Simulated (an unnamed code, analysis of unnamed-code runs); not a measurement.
# Li3VO4 (Pmn2_1):V_O (site 2), thermodynamic levels from a 256-atom cell

Wanted: the transition levels of a vacancy in Li3VO4 (Pmn2_1), from a cell of 256 host atoms with 1 O taken out.

Calculated with the unnamed code; place-levels on LDA runs: charge-transition levels and formation energies with image-charge correction and potential alignment at the atomic sites.

## (1) Starting point

The cell holds 255 atoms: 96 Li, 32 V and 127 O. Cell: a = 14.362 Å, b = 15.682 Å, c = 16.332 Å, α = 53.3°, β = 61.0°, γ = 65.7°. It derives from Li3VO4 (space group Pmn2_1). Nearest the centre at fractional (0.311, 0.494, 0.756): V110 at 1.70 Å, Li36 at 1.92 Å, Li38 at 1.92 Å, Li105 at 1.94 Å, O62 at 2.76 Å, O119 at 2.81 Å, O120 at 2.81 Å, Li41 at 2.89 Å.

Screening for the image-charge correction: ε∞ = (3.32, 3.19, 3.41), ε0 = (6.21, 5.90, 7.18), computed on the host (DFPT, PBEsol, on the LDA cell), and a cell off the functional's own equilibrium shifts the ionic part.

The cell's shortest repeat is 14.4 Å.

## (2) The runs of each charge state

Levels follow from differences of total energies between charge states, each relaxed by itself.

Each atom starts 0.08 Å or so off its site in a random direction: a symmetric start keeps its symmetry, and would miss off-centre moves and Jahn–Teller distortions. Forces are taken at the zone centre alone. The cell holds 1 electron fewer than the neutral one, with a uniform background that keeps it neutral on the whole. The electron count is odd, so at least one spin is unpaired; this run locks the moment at 1 μB.

The sampling was tested on the host first: at the k-points planned (1x1x1 Gamma-centred) its energy lies 0.000 eV an atom from the dense-mesh value, under the bound of 0.02 eV set for this test; that bounds the host's error, not the defect's.

One state's input; the others differ in charge, spin, start and seed, and in occupations where the table says so.

File qp1_M1.relax_smeared/input.yaml:

```yaml
crystal:
  lattice:
    - [0.0, 5.32810379, 4.8145771]
    - [6.18849757, 0.0, 4.8145771]
    - [6.18849757, 5.32810379, 0.0]
  atoms:
    - { symbol: Li, position: [0.21530853, 0.79555643, 0.45186853] }
    - { symbol: Li, position: [0.71530853, 0.29555643, 0.95186853] }
    - { symbol: Li, position: [0.29555643, 0.21530853, 0.03726652] }
    - { symbol: Li, position: [0.79555643, 0.71530853, 0.53726652] }
    - { symbol: Li, position: [0.04813147, 0.46273348, 0.28469147] }
    - { symbol: Li, position: [0.54813147, 0.96273348, 0.78469147] }
    - { symbol: Li, position: [0.46273348, 0.54813147, 0.20444357] }
    - { symbol: Li, position: [0.96273348, 0.04813147, 0.70444357] }
    - { symbol: Li, position: [0.34032429, 0.670966, 0.829034] }
    - { symbol: Li, position: [0.84032429, 0.170966, 0.329034] }
    - { symbol: Li, position: [0.170966, 0.34032429, 0.65967571] }
    - { symbol: Li, position: [0.670966, 0.84032429, 0.15967571] }
    - { symbol: V, position: [0.08521509, 0.91628243, 0.08371757] }
    - { symbol: V, position: [0.58521509, 0.41628243, 0.58371757] }
    - { symbol: V, position: [0.41628243, 0.08521509, 0.41478491] }
    - { symbol: V, position: [0.91628243, 0.58521509, 0.91478491] }
    - { symbol: O, position: [0.10247484, 0.0087914, 0.21827506] }
    - { symbol: O, position: [0.60247484, 0.5087914, 0.71827506] }
    - { symbol: O, position: [0.40996991, 0.23874972, 0.76125028] }
    - { symbol: O, position: [0.90996991, 0.73874972, 0.26125028] }
    - { symbol: O, position: [0.32954129, 0.78172494, 0.9912086] }
    - { symbol: O, position: [0.82954129, 0.28172494, 0.4912086] }
    - { symbol: O, position: [0.0087914, 0.60247484, 0.67045871] }
    - { symbol: O, position: [0.5087914, 0.10247484, 0.17045871] }
    - { symbol: O, position: [0.28172494, 0.32954129, 0.39752516] }
    - { symbol: O, position: [0.78172494, 0.82954129, 0.89752516] }
    - { symbol: O, position: [0.12265741, 0.48736876, 0.01263124] }
    - { symbol: O, position: [0.62265741, 0.98736876, 0.51263124] }
    - { symbol: O, position: [0.48736876, 0.62265741, 0.37734259] }
    - { symbol: O, position: [0.98736876, 0.12265741, 0.87734259] }
    - { symbol: O, position: [0.23874972, 0.90996991, 0.59003009] }
    - { symbol: O, position: [0.73874972, 0.40996991, 0.09003009] }
  supercell: [2, 2, 2]
  defects: [{ vacancy: 59 }]
total_charge: 1
basis:
  ecutwfc: 420
  xc_grid: 2
hamiltonian:
  xc: lda
kpoints:
  mp_grid: { grid: [1, 1, 1] }
magnetization:
  spin_polarized: true
  initial_magnetization: 1
  spin_locking: { lock_magnetization: hard }
scf:
  occupations: { method: fermi_dirac, width: 0.01 }
  max_iter: 100
output:
  forces: true
  charged_corrections: { epsilon: [3.32, 3.19, 3.41], static_epsilon: [6.21, 5.9, 7.18] }
relax:
  f_tol: 0.01
  max_steps: 80
  random_displacement: { amplitude: 0.08, seed: 7 }
checkpoint:
  write: "../qp1_M1.relax_smeared.run"
  compress: false
  write_wavefunctions: true
  write_every: 100000
```

Launch:

```sh
$ dft run input.yaml --threads 12 --pin off --max-ram 56524MiB --backend cuda --events-out ev --progress --plain --runs-dir out
```

The run of this state that the levels use, under LDA:

File qp1_M1.point/input.yaml:

```yaml
crystal:
  checkpoint: "../qp1_M1.relax_smeared.run"
  host: checkpoint
total_charge: 1
basis:
  ecutwfc: 420
  xc_grid: 2
hamiltonian:
  xc: lda
kpoints:
  mp_grid: { grid: [1, 1, 1] }
magnetization:
  spin_polarized: true
  initial_magnetization: 1
  spin_locking: { lock_magnetization: hard }
scf:
  occupations: { method: fermi_dirac, width: 0.01 }
  max_iter: 100
output:
  forces: true
  eigenvalues: true
  charged_corrections:
    epsilon: [3.32, 3.19, 3.41]
    static_epsilon: [6.21, 5.9, 7.18]
    defect_position: [0.311329, 0.493684, 0.756316]
  eigenstates: { localisation: true }
  populations: true
  efg: {}
  band_densities: [{ bands: [v1, v1] }, { bands: [c1, c1] }]
  write_density: true
  write_potential: true
  volumetric_format: npy
  elf: true
checkpoint:
  write: "../qp1_M1.point.run"
  compress: false
  write_wavefunctions: false
  write_every: 100000
```

Relaxations under LDA at the zone centre alone; times on 1 × NVIDIA GB200 with 12 threads of Arm Neoverse V2, shared host:

| charge | moment (μB) | occupations | outcome | steps | largest displacement against the far atoms (Å) | time |
| --- | --- | --- | --- | --- | --- | --- |
| +1 | 1 | fermi-dirac | converged | 4 | 0.60 | 20 s |
| 0 | 0 | fermi-dirac | converged | 3 | 0.19 | 16 s |

Single points under LDA at the zone centre alone; times on 1 × NVIDIA GB200 with 12 threads of Arm Neoverse V2, shared host:

| charge | moment (μB) | occupations | outcome | time |
| --- | --- | --- | --- | --- |
| +1 | 1 | fermi-dirac | converged | 20 s |
| 0 | 0 | fermi-dirac | converged | 5.9 s |

Distances (Å) from the ideal centre to the nearest atoms after relaxation with LDA:

| charge | moment (μB) | 1. | 2. | 3. | 4. | 5. | 6. |
| --- | --- | --- | --- | --- | --- | --- | --- |
| 0 | 0 | V 1.89 | Li 1.99 | Li 1.99 | Li 2.10 | O 2.76 | O 2.80 |
| +1 | 1 | V 1.86 | Li 2.26 | Li 2.26 | Li 2.54 | O 2.71 | O 2.83 |

## (3) Levels against the band edges, LDA

A charged cell interacts with its images and the background, and its potential has another zero than the host's. place-levels removes the first by a point-charge model, screened by the static dielectric constant since the ions have relaxed around the charge, and the second by comparing potentials at atoms far from the defect.

The host is a run of the defect-free crystal in the same cutoffs, grids and k-points, so that basis and sampling errors cancel in part in the differences. Its band edges come from a run of the primitive cell that searches the zone for them. The host is run in a cell of 32 atoms on a matching mesh. Chemical potentials are energies per atom of O (O2 molecule), run with the same functional and cutoff.

File levels.point.yaml:

```yaml
host:
  run: host.point.run
  levels_from: { run: edges.point.run }
states: [qp1_M1.point.run, q0.point.run]
geometry_from:
  qp1_M1.point.run: qp1_M1.relax_smeared.run
  q0.point.run: q0.relax_smeared.run
  host.point.run: host.relax.run
chemical_potentials:
  O:
    energy: -552.351713
    dataset: "<sha256 of the dataset>"
epsilon: [3.32, 3.19, 3.41]
static_epsilon: [6.21, 5.9, 7.18]
vertical:
  - { from: qp1_M1.point.run, to: qp1_M1.point_neutral.run }
```

Launch:

```sh
$ dft place-levels levels.point.yaml -- --threads 12 --pin off --max-ram 56524MiB --backend cuda --max-vram 157GiB
```

Numbers of over 12 decimals in the logs are rounded to 6 here.

What it wrote:

```text
[... repeated set-up lines and file paths are left out, and long positions are rounded to six places ...]
(+1/0) 2.685 eV above the valence edge, 1.418 eV under the conduction edge
formation energy of charge +1: +3.352 eV with the Fermi level at the valence edge
formation energy of charge 0: +6.038 eV with the Fermi level at the valence edge
vertical +1 to 0: no energy, since no alignment is typed
  the change from vertical[0].from (qp1_M1.point.run) to vertical[0].to (qp1_M1.point_neutral.run): by its potential at epsilon [3.32, 3.19, 3.41] it stands at 0.256 0.531 0.720, with an rms radius of about 2.5 Å (1.5 1.4 1.4 Å across the planes of the cell's [...]
  edges by lda of host.levels_from (edges.point.run), its mesh sampled to repeats of 26.64 Å (the valence edge +0.000 eV and the conduction edge -0.000 eV from those of the host's own run), gap 4.103 eV; the host is sampled to repeats of 14.36 Å
  the defect's cells are sampled to repeats of 14.36 Å, like sampling
  charge +1: -181711.3028 eV with its correction of +0.190 eV, at epsilon [6.21, 5.9, 7.18], aligned at sites: -0.0476 eV, mean over 107 atomic sites at or beyond 7.18 Å from the defect at [0.3113, 0.4937, 0.7563], with +0.000676 for the charge's moments and [...]
  charge 0: +0.002 eV for its dipole among its images, +0.000 omitted
  of states[0] (qp1_M1.point.run): its only k-point is the zone centre, where a defect's energies can be off by tenths of an eV or more: see "From the zone centre to a mesh" in the quickstart; [...]
  of states[1] (q0.point.run): its only k-point is the zone centre, where a defect's energies can be off by tenths of an eV or more: see "From the zone centre to a mesh" in the quickstart
  of vertical[0].from (qp1_M1.point.run): its only k-point is the zone centre, where a defect's energies can be off by tenths of an eV or more: see "From the zone centre to a mesh" in the quickstart; [...]
  of vertical[0].to (qp1_M1.point_neutral.run): its only k-point is the zone centre, where a defect's energies can be off by tenths of an eV or more: see "From the zone centre to a mesh" in the quickstart; [...]
```

Run time: 0.46 s. Hardware: 12 threads of Arm Neoverse V2, shared host.

Levels between the charges placed, in eV above the valence top:

|  | gap (eV) | (+1/0) |
| --- | --- | --- |
| LDA | 4.10 | 2.69 |

Corrections by state:

| charge | moment (μB) | image terms and alignment (eV) | band filling (eV) | ε used | over the lowest of its charge, as the program ranks them, band filling apart (eV) |
| --- | --- | --- | --- | --- | --- |
| +1 | 1.0 | 0.190 | - | (6.21, 5.90, 7.18) along x, y and z | 0.000 |
| 0 | 0.0 | 0.002 | - | - | 0.000 |

The charged structures listed were also run neutral, and place-levels reads from each pair, by the potential or the spins, how wide the charge is by which they differ; that can be the carrier of either run.

| charge | rms radius (Å) | spread where it is widest against the cell (Å) | wide from (Å) | reading |
| --- | --- | --- | --- | --- |
| +1 | 2.5 | 1.50 | 2.14 | narrow |

The neutral runs of these pairs need not share the spin of the lowest neutral state, and very wide values only mean spread over the cell.

From the program's caveats on the states, each cut to its opening words:

- charge +1 (1 μB), 0: its only k-point is the zone centre, where a defect's energies can be off by tenths of an eV or more
- charge +1 (1 μB): its displacements don't fall off away from the defect: farther atoms stand 0.016 Å off the host's places
- charge +1 (1 μB): it set out from the moments of a save, which an earlier run chose
- charge +1 (1 μB): flagged: stability check not made

Chemical potentials of the elements' reference phases, run alike. Formation energies (elemental references), with the Fermi level at the valence top and at the conduction bottom (gap 4.10 eV):

| charge | at valence top (eV) | at conduction bottom (eV) | correction included (eV) |
| --- | --- | --- | --- |
| +1 | 3.35 | 7.46 | 0.19 |
| 0 | 6.04 | 6.04 | 0.00 |

```tsv
Fermi level (eV)	lowest formation energy (eV)
0.00	3.35
0.37	3.73
0.75	4.10
1.12	4.47
1.49	4.84
1.86	5.22
2.24	5.59
2.61	5.96
2.98	6.04
3.36	6.04
3.73	6.04
4.10	6.04
```

## (4) Summary of results

```json
{
  "gap of the host": "4.10 eV (LDA)",
  "level (plus 1/0)": "2.69 eV above the valence top",
  "lowest of the charges placed, just above the valence top (0.02 eV)": "+1",
  "lowest of the charges placed, just below the conduction bottom (0.02 eV)": "0",
  "lowest formation energy at mid-gap of the charges run, elemental references": "5.40 eV"
}
```

**Reading.** Of the charges placed (0 and +1), the lowest changes at 2.69 eV (+1/0) above the valence top, in a gap of 4.10 eV. Charges above +1 and below 0 were not placed, so these runs say nothing of levels that involve them. States placed: +1 at 1 μB; 0 at 0 μB. Other spin states or structures, where not listed, weren't placed. What this leaves open: LDA makes the gap too small and tends to spread out bound carriers; where a gas molecule sets a chemical potential or the host's formation energy, its binding is uncorrected.

[Logs are printed without paths, hosts, clocks, repeated set-up lines and the standing remarks that a program may print on its own settings, such as how far it seeks lower states.]

[Hosts, paths, dates, database ids (printed as entryN), source tags and the programs' standing remarks are cut or masked in the printed files.]

[Where a table of states has a column of steps, it counts the stored structures, which are thinned; the runs took as many ionic steps or more.]

[A defect's name tells the site on which it was built; relaxed atoms can leave that site.]

[For some hosts the program warned that the k-mesh of the response run may be too coarse for force constants and the static dielectric constant; such warnings are not shown here.]
